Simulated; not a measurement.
# Preparing GaBO3 (R-3c) as a host crystal, part 2 of 3

Aim: the runs on the perfect crystal GaBO3 (R-3c) that a defect calculation needs first.

Plane-wave PAW DFT, PBEsol; relaxation of the host's cell and atoms (the session's first sound run).

So far. Step 3 (Dielectric tensors of the host): The principal values of the electronic dielectric tensor are 3.48, 3.90 and 3.90. The principal values of the static dielectric tensor are 10.39, 10.39 and 11.08.

### 5. Self-consistent run

This step: plane-wave PAW DFT, PBEsol; single point of the defect-free supercell, a test of its k-points.

System of this step: GaBO3 (R-3c). The cell holds 80 atoms: 16 Ga, 16 B and 48 O. Cell: a = 10.832 Å, b = 10.832 Å, c = 10.832 Å, α = 50.1°, β = 50.1°, γ = 50.1°.

pristine.sampling/input.yaml reads:

```yaml
crystal:
  lattice:
    - [4.584904614, 2.6470959131, 9.4498453324]
    - [-4.584904614, 2.6470959131, 9.4498453324]
    - [0.0, -5.2941918261, 9.4498453324]
  atoms:
    - { symbol: Ga, position: [0.25, 0.25, 0.25] }
    - { symbol: Ga, position: [0.0, 0.0, 0.0] }
    - { symbol: B, position: [0.125, 0.125, 0.125] }
    - { symbol: B, position: [0.375, 0.375, 0.375] }
    - { symbol: O, position: [0.474461536, 0.275538464, 0.125] }
    - { symbol: O, position: [0.125, 0.474461536, 0.275538464] }
    - { symbol: O, position: [0.275538464, 0.125, 0.474461536] }
    - { symbol: O, position: [0.375, 0.025538464, 0.224461536] }
    - { symbol: O, position: [0.224461536, 0.375, 0.025538464] }
    - { symbol: O, position: [0.025538464, 0.224461536, 0.375] }
    - { symbol: Ga, position: [0.25, 0.25, 0.75] }
    - { symbol: Ga, position: [0.0, 0.0, 0.5] }
    - { symbol: B, position: [0.125, 0.125, 0.625] }
    - { symbol: B, position: [0.375, 0.375, 0.875] }
    - { symbol: O, position: [0.474461536, 0.275538464, 0.625] }
    - { symbol: O, position: [0.125, 0.474461536, 0.775538464] }
    - { symbol: O, position: [0.275538464, 0.125, 0.974461536] }
    - { symbol: O, position: [0.375, 0.025538464, 0.724461536] }
    - { symbol: O, position: [0.224461536, 0.375, 0.525538464] }
    - { symbol: O, position: [0.025538464, 0.224461536, 0.875] }
    - { symbol: Ga, position: [0.25, 0.75, 0.25] }
    - { symbol: Ga, position: [0.0, 0.5, 0.0] }
    - { symbol: B, position: [0.125, 0.625, 0.125] }
    - { symbol: B, position: [0.375, 0.875, 0.375] }
    - { symbol: O, position: [0.474461536, 0.775538464, 0.125] }
    - { symbol: O, position: [0.125, 0.974461536, 0.275538464] }
    - { symbol: O, position: [0.275538464, 0.625, 0.474461536] }
    - { symbol: O, position: [0.375, 0.525538464, 0.224461536] }
    - { symbol: O, position: [0.224461536, 0.875, 0.025538464] }
    - { symbol: O, position: [0.025538464, 0.724461536, 0.375] }
    - { symbol: Ga, position: [0.25, 0.75, 0.75] }
    - { symbol: Ga, position: [0.0, 0.5, 0.5] }
    - { symbol: B, position: [0.125, 0.625, 0.625] }
    - { symbol: B, position: [0.375, 0.875, 0.875] }
    - { symbol: O, position: [0.474461536, 0.775538464, 0.625] }
    - { symbol: O, position: [0.125, 0.974461536, 0.775538464] }
    - { symbol: O, position: [0.275538464, 0.625, 0.974461536] }
    - { symbol: O, position: [0.375, 0.525538464, 0.724461536] }
    - { symbol: O, position: [0.224461536, 0.875, 0.525538464] }
    - { symbol: O, position: [0.025538464, 0.724461536, 0.875] }
    - { symbol: Ga, position: [0.75, 0.25, 0.25] }
    - { symbol: Ga, position: [0.5, 0.0, 0.0] }
    - { symbol: B, position: [0.625, 0.125, 0.125] }
    - { symbol: B, position: [0.875, 0.375, 0.375] }
    - { symbol: O, position: [0.974461536, 0.275538464, 0.125] }
    - { symbol: O, position: [0.625, 0.474461536, 0.275538464] }
    - { symbol: O, position: [0.775538464, 0.125, 0.474461536] }
    - { symbol: O, position: [0.875, 0.025538464, 0.224461536] }
    - { symbol: O, position: [0.724461536, 0.375, 0.025538464] }
    - { symbol: O, position: [0.525538464, 0.224461536, 0.375] }
    - { symbol: Ga, position: [0.75, 0.25, 0.75] }
    - { symbol: Ga, position: [0.5, 0.0, 0.5] }
    - { symbol: B, position: [0.625, 0.125, 0.625] }
    - { symbol: B, position: [0.875, 0.375, 0.875] }
    - { symbol: O, position: [0.974461536, 0.275538464, 0.625] }
    - { symbol: O, position: [0.625, 0.474461536, 0.775538464] }
    - { symbol: O, position: [0.775538464, 0.125, 0.974461536] }
    - { symbol: O, position: [0.875, 0.025538464, 0.724461536] }
    - { symbol: O, position: [0.724461536, 0.375, 0.525538464] }
    - { symbol: O, position: [0.525538464, 0.224461536, 0.875] }
    - { symbol: Ga, position: [0.75, 0.75, 0.25] }
    - { symbol: Ga, position: [0.5, 0.5, 0.0] }
    - { symbol: B, position: [0.625, 0.625, 0.125] }
    - { symbol: B, position: [0.875, 0.875, 0.375] }
    - { symbol: O, position: [0.974461536, 0.775538464, 0.125] }
    - { symbol: O, position: [0.625, 0.974461536, 0.275538464] }
    - { symbol: O, position: [0.775538464, 0.625, 0.474461536] }
    - { symbol: O, position: [0.875, 0.525538464, 0.224461536] }
    - { symbol: O, position: [0.724461536, 0.875, 0.025538464] }
    - { symbol: O, position: [0.525538464, 0.724461536, 0.375] }
    - { symbol: Ga, position: [0.75, 0.75, 0.75] }
    - { symbol: Ga, position: [0.5, 0.5, 0.5] }
    - { symbol: B, position: [0.625, 0.625, 0.625] }
    - { symbol: B, position: [0.875, 0.875, 0.875] }
    - { symbol: O, position: [0.974461536, 0.775538464, 0.625] }
    - { symbol: O, position: [0.625, 0.974461536, 0.775538464] }
    - { symbol: O, position: [0.775538464, 0.625, 0.974461536] }
    - { symbol: O, position: [0.875, 0.525538464, 0.724461536] }
    - { symbol: O, position: [0.724461536, 0.875, 0.525538464] }
    - { symbol: O, position: [0.525538464, 0.724461536, 0.875] }
basis:
  ecutwfc: 420
  xc_grid: 2
hamiltonian:
  xc: pbesol
kpoints:
  mp_grid: { grid: [1, 1, 1], shift: [0.25, 0.25, 0.25] }
scf:
  occupations: { method: fermi_dirac, width: 0.01 }
  max_iter: 80
```

Started as:

```bash
> dft run input.yaml --threads 4 --pin off --max-ram 14131MiB --backend cpu --events-out ev --progress --plain --runs-dir out
```

Numbers of over 12 decimals in the logs are rounded to 6 here.

The log of the run:

```text
[...]
Crystal: 80 atoms, lattice volume = 688.139 Å³
Basis set: ecut = 420 eV, 13447 PW (Γ), exchange–correlation on 150×150×150 points (8 copies of the dense FFT grid, shifted against one another)
Bands: 352, of which v1, the nominal top of the filled ones, is band 272 counted from 1 (271 counted from 0)
Symmetry: 96 space group operations
[...]
k-points: 1
[...]
SCF iter   1: F=—  HF=-89307.012589 eV  |F-HF|=—  |Δ(HF+E_count)|=         —  Δρ=1.48e-2  dr2=1.09e0  ethr=1.77e-3  ⟨swp⟩=6.0  Hψ=1363  notcnv=0  defer=11
[...]
SCF iter   7: F=-89306.694759 eV  HF=-89306.694759 eV  |F-HF|=2.30e-9  |Δ(HF+E_count)|=   1.07e-6  Δρ=2.40e-6  dr2=3.78e-8  ethr=1.26e-10  ⟨swp⟩=3.0  Hψ=739  notcnv=0
SCF 1 converged in 7 iterations: F = -89306.694759 eV  dr2 = 3.78e-8
[...]
SCF converged after 7 iterations
Free energy (F): -89306.694759 eV
[...]
Internal energy: -89306.694759 eV  (E = F + TS)
E sigma→0 (E₀):  -89306.694759 eV
Fermi energy:    9.712103 eV
[...]
```

Run time: 5.8 s. Hardware: 4 threads of Arm Neoverse V1, shared host; peak memory 1.6 GiB; 21 s of CPU time.

This step gave:

| Item | Value |
| --- | --- |
| energy over dense mesh | 0.01074 eV/atom |

### 6. Defect free supercell relaxed from its symmetric sites

This cell, the one that will hold the defects, is built from the relaxed host. Its coarser k-points can move the atoms a little, so it is relaxed from the symmetric sites, as the reference for the test of stability.

This step: plane-wave PAW DFT, PBEsol; relaxation of the defect-free supercell from its symmetric sites.

pristine.symmetric/input.yaml, as its differences from pristine.sampling/input.yaml of step 5:

```diff
@@ -96 +96,12 @@
   max_iter: 80
+output:
+  forces: true
+relax:
+  f_tol: 0.01
+  max_steps: 60
+  escape_saddle: false
+checkpoint:
+  write: "../pristine.symmetric.run"
+  compress: false
+  write_wavefunctions: false
+  write_every: 100000
```

The log of the run:

```text
[...]
Crystal: 80 atoms, lattice volume = 688.139 Å³
Basis set: ecut = 420 eV, 13447 PW (Γ), exchange–correlation on 150×150×150 points (8 copies of the dense FFT grid, shifted against one another)
Bands: 352, of which v1, the nominal top of the filled ones, is band 272 counted from 1 (271 counted from 0)
Symmetry: 96 space group operations
[...]
k-points: 1
[...]
SCF iter   1: F=—  HF=-89307.012590 eV  |F-HF|=—  |Δ(HF+E_count)|=         —  Δρ=1.48e-2  dr2=1.09e0  ethr=1.77e-3  ⟨swp⟩=6.0  Hψ=1363  notcnv=0  defer=11
[...]
SCF iter   6: F=-89306.694758 eV  HF=-89306.694757 eV  |F-HF|=7.47e-7  |Δ(HF+E_count)|=   4.21e-5  Δρ=1.93e-5  dr2=1.63e-6  ethr=4.60e-10  ⟨swp⟩=2.0  Hψ=1167  notcnv=0
SCF 1 converged in 6 iterations: F = -89306.694758 eV  dr2 = 1.63e-6
[...]
relax step   1: F+E_penalty+E_count = -89306.69475821 eV  Δ(F+E_penalty+E_count) = +0.000e0 eV  max|allowed force component| = 3.918e-2 eV/Å  Δτ_max = 0.0000 Å  (6 SCF iters, dr2 threshold 2.50e-6 eV, accepted)
[...]
relax step   2: F+E_penalty+E_count = -89306.69538410 eV  Δ(F+E_penalty+E_count) = -6.259e-4 eV  max|allowed force component| = 1.600e-2 eV/Å  Δτ_max = 0.0005 Å  (5 SCF iters, accepted)
SCF iter   1: F=—  HF=-89306.694625 eV  |F-HF|=—  |Δ(HF+E_count)|=         —  Δρ=8.29e-5  dr2=5.05e-5  ethr=8.70e-8  ⟨swp⟩=4.0  Hψ=712  notcnv=0  defer=74
[...]
SCF iter   4: F=-89306.695509 eV  HF=-89306.695509 eV  |F-HF|=3.90e-9  |Δ(HF+E_count)|=   1.66e-7  Δρ=2.69e-6  dr2=1.64e-8  ethr=1.84e-11  ⟨swp⟩=4.0  Hψ=1103  notcnv=0
SCF 3 converged in 4 iterations: F = -89306.695509 eV  dr2 = 1.64e-8
relax step   3: F+E_penalty+E_count = -89306.69550862 eV  Δ(F+E_penalty+E_count) = -1.245e-4 eV  max|allowed force component| = 7.082e-5 eV/Å  Δτ_max = 0.0003 Å  (4 SCF iters, accepted)
SCF converged after 4 iterations
Free energy (F): -89306.695509 eV
[...]
Internal energy: -89306.695509 eV  (E = F + TS)
E sigma→0 (E₀):  -89306.695509 eV
Fermi energy:    9.714042 eV
[...]
--- Forces (eV/Å), atoms counted from 1 ---
  atom   1  Ga     0.00000000     0.00000000    -0.00000000
  atom   2  Ga    -0.00000000     0.00000000     0.00000000
  atom   3  B     -0.00000000     0.00000000    -0.00000000
  atom   4  B      0.00000000    -0.00000000     0.00000000
  atom   5  O      0.00007082    -0.00000000     0.00000000
  atom   6  O     -0.00003541     0.00006133    -0.00000000
  atom   7  O     -0.00003541    -0.00006133     0.00000000
  atom   8  O      0.00003541    -0.00006133     0.00000000
  atom   9  O      0.00003541     0.00006133    -0.00000000
  atom  10  O     -0.00007082    -0.00000000     0.00000000
  atom  11  Ga     0.00000000     0.00000000     0.00000000
  atom  12  Ga     0.00000000     0.00000000     0.00000000
  atom  13  B      0.00000000    -0.00000000    -0.00000000
  atom  14  B     -0.00000000     0.00000000     0.00000000
  atom  15  O      0.00007082    -0.00000000     0.00000000
  atom  16  O     -0.00003541     0.00006133    -0.00000000
  atom  17  O     -0.00003541    -0.00006133     0.00000000
  atom  18  O      0.00003541    -0.00006133     0.00000000
  atom  19  O      0.00003541     0.00006133    -0.00000000
  atom  20  O     -0.00007082    -0.00000000     0.00000000
  atom  21  Ga     0.00000000    -0.00000000     0.00000000
  atom  22  Ga    -0.00000000    -0.00000000    -0.00000000
  atom  23  B     -0.00000000     0.00000000    -0.00000000
  atom  24  B     -0.00000000     0.00000000    -0.00000000
  atom  25  O      0.00007082     0.00000000    -0.00000000
  atom  26  O     -0.00003541     0.00006133    -0.00000000
  atom  27  O     -0.00003541    -0.00006133     0.00000000
  atom  28  O      0.00003541    -0.00006133     0.00000000
  atom  29  O      0.00003541     0.00006133    -0.00000000
  atom  30  O     -0.00007082    -0.00000000    -0.00000000
  atom  31  Ga     0.00000000    -0.00000000    -0.00000000
  atom  32  Ga    -0.00000000     0.00000000    -0.00000000
  atom  33  B      0.00000000     0.00000000    -0.00000000
  atom  34  B     -0.00000000     0.00000000    -0.00000000
  atom  35  O      0.00007082     0.00000000    -0.00000000
  atom  36  O     -0.00003541     0.00006133    -0.00000000
  atom  37  O     -0.00003541    -0.00006133     0.00000000
  atom  38  O      0.00003541    -0.00006133     0.00000000
  atom  39  O      0.00003541     0.00006133    -0.00000000
  atom  40  O     -0.00007082     0.00000000     0.00000000
[...]
atom  69  O      0.00003541     0.00006133    -0.00000000
  atom  70  O     -0.00007082     0.00000000    -0.00000000
  atom  71  Ga     0.00000000     0.00000000     0.00000000
  atom  72  Ga     0.00000000     0.00000000    -0.00000000
  atom  73  B     -0.00000000     0.00000000     0.00000000
  atom  74  B      0.00000000    -0.00000000     0.00000000
  atom  75  O      0.00007082     0.00000000    -0.00000000
  atom  76  O     -0.00003541     0.00006133    -0.00000000
  atom  77  O     -0.00003541    -0.00006133     0.00000000
  atom  78  O      0.00003541    -0.00006133     0.00000000
  atom  79  O      0.00003541     0.00006133    -0.00000000
  atom  80  O     -0.00007082     0.00000000     0.00000000
  max |Σ_I F_I| component: 4.07e-19 eV/Å
--- Relaxed structure (3 steps of the walk, 3 accepted, 0 SCFs on fresh bases) ---
  F+E_penalty+E_count = -89306.69550862 eV   max|allowed force component| = 7.082e-5 eV/Å
  atoms:
    - { symbol: Ga, position: [0.250000, 0.250000, 0.25] }
    - { symbol: Ga, position: [0, 0, 0] }
    - { symbol: B, position: [0.125000, 0.125000, 0.125] }
    - { symbol: B, position: [0.375000, 0.375000, 0.375] }
    - { symbol: O, position: [0.474375, 0.275625, 0.125000] }
    - { symbol: O, position: [0.125000, 0.474375, 0.275625] }
    - { symbol: O, position: [0.275625, 0.125000, 0.474375] }
    - { symbol: O, position: [0.375000, 0.025625, 0.224375] }
    - { symbol: O, position: [0.224375, 0.375000, 0.025625] }
    - { symbol: O, position: [0.025625, 0.224375, 0.375] }
    - { symbol: Ga, position: [0.250000, 0.250000, 0.75] }
    - { symbol: Ga, position: [0.0, 0.0, 0.5] }
    - { symbol: B, position: [0.125000, 0.125000, 0.625] }
    - { symbol: B, position: [0.375000, 0.375000, 0.875] }
    - { symbol: O, position: [0.474375, 0.275625, 0.625] }
    - { symbol: O, position: [0.125000, 0.474375, 0.775625] }
    - { symbol: O, position: [0.275625, 0.125000, 0.974375] }
    - { symbol: O, position: [0.375, 0.025625, 0.724375] }
    - { symbol: O, position: [0.224375, 0.375000, 0.525625] }
    - { symbol: O, position: [0.025625, 0.224375, 0.875] }
    - { symbol: Ga, position: [0.250000, 0.75, 0.250000] }
    - { symbol: Ga, position: [0.0, 0.5, 0.0] }
    - { symbol: B, position: [0.125, 0.625, 0.125000] }
    - { symbol: B, position: [0.375000, 0.875, 0.375] }
    - { symbol: O, position: [0.474375, 0.775625, 0.125000] }
    - { symbol: O, position: [0.125000, 0.974375, 0.275625] }
    - { symbol: O, position: [0.275625, 0.625000, 0.474375] }
    - { symbol: O, position: [0.375, 0.525625, 0.224375] }
    - { symbol: O, position: [0.224375, 0.875000, 0.025625] }
    - { symbol: O, position: [0.025625, 0.724375, 0.375] }
    - { symbol: Ga, position: [0.250000, 0.75, 0.750000] }
    - { symbol: Ga, position: [0.0, 0.5, 0.5] }
    - { symbol: B, position: [0.125000, 0.625, 0.625] }
    - { symbol: B, position: [0.375, 0.875, 0.875] }
    - { symbol: O, position: [0.474375, 0.775625, 0.625] }
    - { symbol: O, position: [0.125000, 0.974375, 0.775625] }
    - { symbol: O, position: [0.275625, 0.625000, 0.974375] }
    - { symbol: O, position: [0.375000, 0.525625, 0.724375] }
    - { symbol: O, position: [0.224375, 0.875, 0.525625] }
    - { symbol: O, position: [0.025625, 0.724375, 0.875] }
    - { symbol: Ga, position: [0.75, 0.250000, 0.250000] }
    - { symbol: Ga, position: [0.5, 0.0, 0.0] }
    - { symbol: B, position: [0.625, 0.125, 0.125000] }
    - { symbol: B, position: [0.875, 0.375000, 0.375] }
    - { symbol: O, position: [0.974375, 0.275625, 0.125] }
    - { symbol: O, position: [0.625, 0.474375, 0.275625] }
    - { symbol: O, position: [0.775625, 0.125, 0.474375] }
    - { symbol: O, position: [0.875, 0.025625, 0.224375] }
    - { symbol: O, position: [0.724375, 0.375, 0.025625] }
    - { symbol: O, position: [0.525625, 0.224375, 0.375000] }
    - { symbol: Ga, position: [0.75, 0.250000, 0.750000] }
    - { symbol: Ga, position: [0.5, 0.0, 0.5] }
    - { symbol: B, position: [0.625, 0.125000, 0.625] }
    - { symbol: B, position: [0.875, 0.375, 0.875] }
    - { symbol: O, position: [0.974375, 0.275625, 0.625] }
    - { symbol: O, position: [0.625000, 0.474375, 0.775625] }
    - { symbol: O, position: [0.775625, 0.125000, 0.974375] }
    - { symbol: O, position: [0.875, 0.025625, 0.724375] }
    - { symbol: O, position: [0.724375, 0.375000, 0.525625] }
    - { symbol: O, position: [0.525625, 0.224375, 0.875] }
    - { symbol: Ga, position: [0.75, 0.75, 0.250000] }
    - { symbol: Ga, position: [0.5, 0.5, 0.0] }
    - { symbol: B, position: [0.625, 0.625, 0.125000] }
    - { symbol: B, position: [0.875000, 0.875000, 0.375000] }
    - { symbol: O, position: [0.974375, 0.775625, 0.125000] }
    - { symbol: O, position: [0.625, 0.974375, 0.275625] }
    - { symbol: O, position: [0.775625, 0.625000, 0.474375] }
    - { symbol: O, position: [0.875, 0.525625, 0.224375] }
    - { symbol: O, position: [0.724375, 0.875000, 0.025625] }
    - { symbol: O, position: [0.525625, 0.724375, 0.375] }
    - { symbol: Ga, position: [0.750000, 0.750000, 0.75] }
    - { symbol: Ga, position: [0.500000, 0.500000, 0.5] }
    - { symbol: B, position: [0.625, 0.625, 0.625] }
    - { symbol: B, position: [0.875000, 0.875000, 0.875000] }
    - { symbol: O, position: [0.974375, 0.775625, 0.625000] }
    - { symbol: O, position: [0.625, 0.974375, 0.775625] }
    - { symbol: O, position: [0.775625, 0.625, 0.974375] }
    - { symbol: O, position: [0.875000, 0.525625, 0.724375] }
    - { symbol: O, position: [0.724375, 0.875, 0.525625] }
    - { symbol: O, position: [0.525625, 0.724375, 0.875] }
```

It took 17 s on 4 threads; peak memory 1.6 GiB.

Hardly anything moved in the relaxation; the energy changed by under 0.2 meV an atom.

(Part 2 of 3 ends here.)

[Logs are printed without paths, hosts, clocks, repeated set-up lines and the standing remarks that a program may print on its own settings, such as how far it seeks lower states.]

[Hosts, paths, dates, database ids (printed as entryN), source tags and the programs' standing remarks are cut or masked in the printed files.]

[Runs of the host that timed out are not shown.]

[For some hosts the program warned that the k-mesh of the response run may be too coarse for force constants and the static dielectric constant; such warnings are not always shown.]
